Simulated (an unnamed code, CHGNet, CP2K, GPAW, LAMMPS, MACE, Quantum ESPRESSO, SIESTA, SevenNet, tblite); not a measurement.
# Water on Al(100) at 300 K (96 atoms) in tblite

Wanted: tblite inputs and outputs for water on Al(100) at 300 K (96 atoms), checked against a plane-wave reference.

Program: tblite 0.8.0. Level of theory: the method is named at each step. Results are calculated unless marked as measured.

### Step 1. The starting structure

The cell holds 96 atoms: 36 Al, 20 O and 40 H. Cell: a = 8.591 Å, b = 8.591 Å, c = 16.805 Å, α = 90.0°, β = 90.0°, γ = 90.0°. It derives from Al (Al(100), 4 layers of 3 x 3 atoms, a = 4.05 A). 20 H2O placed at random, at 0.997 g/cm³, on a fixed slab of Al(100), 4 layers of 3 x 3 atoms, a = 4.05 Å, filling the gap to the slab's periodic image; overlaps pushed apart, then 10 ps at 400 K with 12-6 metals of Heinz, Vaia, Farmer and Naik (J. Phys. Chem. C 112, 17281 (2008)); SPC/E water (Berendsen, Grigera and Straatsma, J. Phys. Chem. 91, 6269 (1987)). Snapshot after 20 ps at 300 K and fixed volume. Regions: solid, 36 atoms (36 Al); liquid, 60 atoms (20 O and 40 H). The structure's axis is c.

The yardstick, on the same geometry:

* method: Kohn-Sham DFT, PBE, PAW, plane waves (unnamed code); cutoff 420 eV, Γ point, fermi-dirac smearing of 0.05 eV; PAW set soft_2
* r.m.s. force component: 0.5394 eV/Å
* longest force: 1.726 eV/Å
* pressure: -0.3417 GPa
* SCF cycles: 14
* time: 7.2 s on 8 threads of Arm Neoverse V2, shared host
* CPU time: 46 s

### Step 2. GFN2-xTB

Method: GFN2-xTB tight binding, diagonalisation.

Input file run.py:

```python
import numpy as np
from ase.io import read
from tblite.ase import TBLite

atoms = read("structure.xyz")
atoms.calc = TBLite(method="GFN2-xTB", electronic_temperature=580, accuracy=1.0, max_iterations=250, mixer_damping=0.1, verbosity=1)
energy = atoms.get_potential_energy()
forces = atoms.get_forces()
print(f"energy {energy:.6f} eV")
print("forces (eV/A)")
for i, (a, f) in enumerate(zip(atoms, forces)):
    print(f"{i:4d} {a.symbol:2s} {f[0]:10.5f} {f[1]:10.5f} {f[2]:10.5f}")
stress = -atoms.get_stress(voigt=False) * 160.21766
print("stress (GPa, compression positive)")
for row in stress:
    print(" ".join(f"{x:10.4f}" for x in row))
print("charges (e)")
print(np.array2string(atoms.get_charges(), precision=4, suppress_small=True, max_line_width=110, threshold=100000))
```

Input file structure.xyz:

```xyz
96
Lattice="8.59135 0.00000 0.00000 0.00000 8.59135 0.00000 0.00000 0.00000 16.80510" Properties=species:S:1:pos:R:3 pbc="T T T"
Al 1.43192 1.43192 0.00000
Al 4.29568 1.43192 0.00000
Al 7.15952 1.43192 0.00000
Al 1.43192 4.29568 0.00000
Al 4.29568 4.29568 0.00000
Al 7.15952 4.29568 0.00000
Al 1.43192 7.15952 0.00000
Al 4.29568 7.15952 0.00000
Al 7.15952 7.15952 0.00000
Al 0.00000 0.00000 2.02501
Al 2.86384 0.00000 2.02501
Al 5.72760 0.00000 2.02501
Al 0.00000 2.86384 2.02501
Al 2.86384 2.86384 2.02501
Al 5.72760 2.86384 2.02501
Al 0.00000 5.72760 2.02501
Al 2.86384 5.72760 2.02501
Al 5.72760 5.72760 2.02501
Al 1.43192 1.43192 4.05003
Al 4.29568 1.43192 4.05003
Al 7.15952 1.43192 4.05003
Al 1.43192 4.29568 4.05003
Al 4.29568 4.29568 4.05003
Al 7.15952 4.29568 4.05003
Al 1.43192 7.15952 4.05003
Al 4.29568 7.15952 4.05003
Al 7.15952 7.15952 4.05003
Al 0.00000 0.00000 6.07504
Al 2.86384 0.00000 6.07504
Al 5.72760 0.00000 6.07504
Al 0.00000 2.86384 6.07504
Al 2.86384 2.86384 6.07504
Al 5.72760 2.86384 6.07504
Al 0.00000 5.72760 6.07504
Al 2.86384 5.72760 6.07504
Al 5.72760 5.72760 6.07504
O 5.60818 0.21831 14.10049
H 6.60202 0.12930 14.16620
H 5.35679 1.18535 14.13981
O 3.00998 2.83858 14.31156
H 2.82338 1.89628 14.58935
H 3.98312 3.03498 14.43155
O 1.14557 3.53242 8.83478
H 0.46325 3.80141 8.15484
H 1.12126 2.54020 8.95678
O 6.47668 4.29817 8.64656
H 5.53833 4.01388 8.84335
H 6.56130 5.28531 8.78235
O 4.34714 6.73674 8.91040
H 4.34087 5.79813 8.56556
H 5.28944 7.06793 8.95846
O 5.92717 3.07089 14.40516
H 6.91672 2.94778 14.47944
H 5.71050 4.04696 14.42163
O 2.30179 5.34708 14.00739
H 2.34578 4.40049 14.32685
[... 36 atom lines left out ...]
H 4.38425 5.98516 14.42970
O 1.31516 0.67949 8.88973
H 0.33042 0.85312 8.89813
H 1.47952 8.28627 8.82957
```

Launch:

```
> OMP_NUM_THREADS=1 python run.py > output.txt
```

What it wrote:

```text
------------------------------------------------------------
  cycle        total energy    energy error   density error
------------------------------------------------------------
      1     -136.2123025849  -1.3690335E+02   5.4893817E-01
      2     -135.1225311162   1.0897715E+00   4.4993948E-01
      3     -120.2268689980   1.4895662E+01   4.0423210E-01
      4     -57.43356041928   6.2793309E+01   3.1968961E-01
      5     -101.2017286354  -4.3768168E+01   2.4807969E-01
      6     -123.2951823216  -2.2093454E+01   2.4192478E-01
      7     -134.3471499285  -1.1051968E+01   2.6116134E-01
      8     -134.5766175285  -2.2946760E-01   2.6103705E-01
      9     -135.1533251059  -5.7670758E-01   2.6829442E-01
     10     -135.0579380767   9.5387029E-02   2.7590128E-01
     11     -137.2229732656  -2.1650352E+00   2.3030936E-01
     12     -137.3087447364  -8.5771471E-02   2.2725733E-01
     13     -137.5217568448  -2.1301211E-01   2.0595638E-01
     14     -137.5318251207  -1.0068276E-02   2.0431749E-01
     15     -138.2387399005  -7.0691478E-01   1.4775775E-01
     16     -138.0258110108   2.1292889E-01   1.3042952E-01
     17     -137.9166122810   1.0919873E-01   1.3388970E-01
     18     -137.9003743841   1.6237897E-02   1.2571682E-01
     19     -137.9449766145  -4.4602230E-02   1.2945855E-01
     20     -137.4817489426   4.6322767E-01   1.3139666E-01
     21     -136.8841262873   5.9762266E-01   1.1594112E-01
     22     -137.6950069392  -8.1088065E-01   8.1829614E-02
     23     -138.8264222725  -1.1314153E+00   4.0683750E-02
     24     -138.6630159863   1.6340629E-01   4.3155675E-02
[...]
86     -138.8894441758   5.5236484E-08   4.2112090E-05
     87     -138.8894441583   1.7543101E-08   4.1288829E-05
     88     -138.8894442603  -1.0202314E-07   2.7158838E-05
     89     -138.8894442536   6.6469852E-09   2.5131009E-05
     90     -138.8894442564  -2.7311842E-09   2.5721541E-05
     91     -138.8894441378   1.1853049E-07   2.8555281E-05
     92     -138.8894441903  -5.2515247E-08   2.3576462E-05
     93     -138.8894442646  -7.4212551E-08   1.4719301E-05
------------------------------------------------------------
energy -3779.374283 eV
forces (eV/A)
   0 Al   -0.05786   -0.23074    1.40528
   1 Al    0.01062   -0.17700    1.60846
   2 Al    0.20576   -0.11736    1.42661
   3 Al   -0.04752    0.08967    1.63504
   4 Al   -0.08752    0.06553    1.48086
   5 Al    0.18065    0.15589    1.61831
   6 Al   -0.03124    0.10856    1.06642
   7 Al   -0.19486    0.09971    1.49269
   8 Al    0.24901    0.01547    1.31144
   9 Al   -0.00194    0.01400    0.29818
  10 Al    0.11783    0.04140    0.46583
  11 Al   -0.10972   -0.01175    0.61765
  12 Al   -0.08925    0.08707    0.60100
  13 Al    0.08351   -0.01535    0.56487
  14 Al   -0.02277    0.03577    0.55171
  15 Al   -0.07422   -0.08828    0.48782
  16 Al    0.09396    0.02590    0.55134
  17 Al   -0.01180   -0.07582    0.64409
  18 Al   -0.03369   -0.04751   -0.56936
  19 Al   -0.03852   -0.07277   -0.56729
  20 Al    0.03862    0.03446   -0.51239
  21 Al   -0.10113    0.04362   -0.50361
  22 Al   -0.00105   -0.04185   -0.48810
  23 Al    0.11360   -0.04361   -0.56792
[...]
88 H    -0.01932    0.24800   -1.03596
  89 H     0.07410   -0.32346    0.22381
  90 O    -0.51966    0.23022   -0.52026
  91 H    -0.54206   -0.88746   -0.05701
  92 H     0.77296    0.39304   -0.07961
  93 O    -0.43314   -0.10401    0.45969
  94 H     0.96718   -0.53381   -0.25749
  95 H    -0.56430    0.82840    0.01473
stress (GPa, compression positive)
   -2.5004     0.2913     0.2029
    0.2913    -2.9457     0.3472
    0.2029     0.3472    -3.5539
charges (e)
[ 0.0349  0.0457  0.0621  0.0659  0.0548  0.0483  0.0475  0.0639  0.0471 -0.1467 -0.1454 -0.1353 -0.1391
 -0.1297 -0.1227 -0.1451 -0.1351 -0.1227 -0.1279 -0.1407 -0.1332 -0.1326 -0.1468 -0.1394 -0.1303 -0.1426
 -0.1367  0.0813  0.0703  0.0475  0.0423  0.0741  0.0479  0.057   0.0625  0.0677 -0.5497  0.3156  0.3057
 -0.5498  0.3213  0.3111 -0.539   0.3001  0.2976 -0.5203  0.3098  0.304  -0.559   0.3067  0.301  -0.5208
  0.325   0.3017 -0.569   0.3064  0.305  -0.503   0.3028  0.2866 -0.5503  0.2919  0.2775 -0.5338  0.3063
  0.3038 -0.5552  0.2869  0.2993 -0.5385  0.3161  0.2884 -0.5414  0.309   0.3132 -0.5566  0.3158  0.3048
 -0.5269  0.2866  0.2722 -0.5241  0.2882  0.3104 -0.5018  0.3241  0.3079 -0.4843  0.2674  0.3229 -0.5153
  0.3281  0.313  -0.5728  0.2908  0.3178]
```

Banners, paths, timers and routine set-up lines are dropped from the logs unmarked, and long logs keep their key lines alone; longer cuts are marked.

Against the reference:

```yaml
r_m_s_force_component: 0.5857 eV/Å
r_m_s_difference_of_force_components: 321.1 meV/Å
longest_difference_of_force_vectors: 1377 meV/Å
force_difference_over_r_m_s_force: 59.53 %
slope_of_forces_against_the_reference_s: 0.9123
correlation_of_force_components: 0.8402
pressure: -3 GPa
pressure_difference: -2.658 GPa
```

Length of the force difference by element (eV/Å):

| element | atoms | mean | most |
| --- | --- | --- | --- |
| Al | 36 | 0.64 | 1.4 |
| H | 40 | 0.28 | 0.61 |
| O | 20 | 0.36 | 0.52 |

A closer look about Al4, which bears the longest force: 11 atoms, nearest first, numbered in the order of the input, with positions taken from that point.

| atom | x | y | z | distance (Å) | bonds | Mulliken charge (e) | Fx | Fy | Fz (eV/Å) |
| --- | --- | --- | --- | --- | --- | --- | --- | --- | --- |
| Al4 | 0.00 | 0.00 | 0.00 | 0.00 | 0 | 0.07 | -0.05 | 0.09 | 1.64 |
| H56 | 0.91 | 0.10 | -2.48 | 2.64 | 1 | 0.31 | -0.09 | 1.21 | -0.47 |
| H75 | -0.29 | -1.31 | -2.45 | 2.80 | 1 | 0.31 | -1.24 | 0.23 | -0.22 |
| Al1 | 0.00 | -2.86 | 0.00 | 2.86 | 0 | 0.03 | -0.06 | -0.23 | 1.41 |
| Al5 | 2.86 | 0.00 | 0.00 | 2.86 | 0 | 0.05 | -0.09 | 0.07 | 1.48 |
| Al6 | -2.86 | 0.00 | 0.00 | 2.86 | 0 | 0.05 | 0.18 | 0.16 | 1.62 |
| Al13 | -1.43 | -1.43 | 2.03 | 2.86 | 0 | -0.14 | -0.09 | 0.09 | 0.60 |
| Al14 | 1.43 | -1.43 | 2.03 | 2.86 | 0 | -0.13 | 0.08 | -0.02 | 0.56 |
| Al16 | -1.43 | 1.43 | 2.03 | 2.86 | 0 | -0.15 | -0.07 | -0.09 | 0.49 |
| Al17 | 1.43 | 1.43 | 2.03 | 2.86 | 0 | -0.14 | 0.09 | 0.03 | 0.55 |
| Al7 | 0.00 | 2.86 | 0.00 | 2.86 | 0 | 0.05 | -0.03 | 0.11 | 1.07 |

Atoms are counted from 1 here, from 0 in the log.

Forces lie 60 % from the reference's; the SCF took 93 steps.

Left out of this page: tblite IPEA1-xTB (killed or ended with an error).

### Step 3. Summary of results

| Quantity | Value |
| --- | --- |
| force difference from the reference | tblite GFN2-xTB, 60 % |

In words: Tight binding differs by 60 % (tblite GFN2-xTB); it is another model, with fitted parameters of its own, and the xTB methods hold dispersion. tblite GFN2-xTB needed 93 SCF steps; its pressure misses by -2.7 GPa. Periodic xTB results under one method name differ between programs and library versions. The network of contacts between molecules at the start is that of the classical potential that made the cell, and needn't be the one that DFT or experiment would give. The reference's PBE has no dispersion term, which matters for the binding between molecules or layers. The electronic-structure runs sample only Γ, in a cell whose shortest periodic width is 9 Å, which is coarse for a cell with partly filled levels.

[Also dropped from logs without a mark: logging warnings of Python, and SIESTA's first energy breakdown and zero terms.]

[Logs are printed without paths, hosts, clocks, repeated set-up lines and the standing remarks that a program may print on its own settings, such as how far it seeks lower states.]

[Hosts, paths, dates, database ids (printed as entryN), source tags and the programs' standing remarks are cut or masked in the printed files.]

[This study's Quantum ESPRESSO runs used version 7.5.]
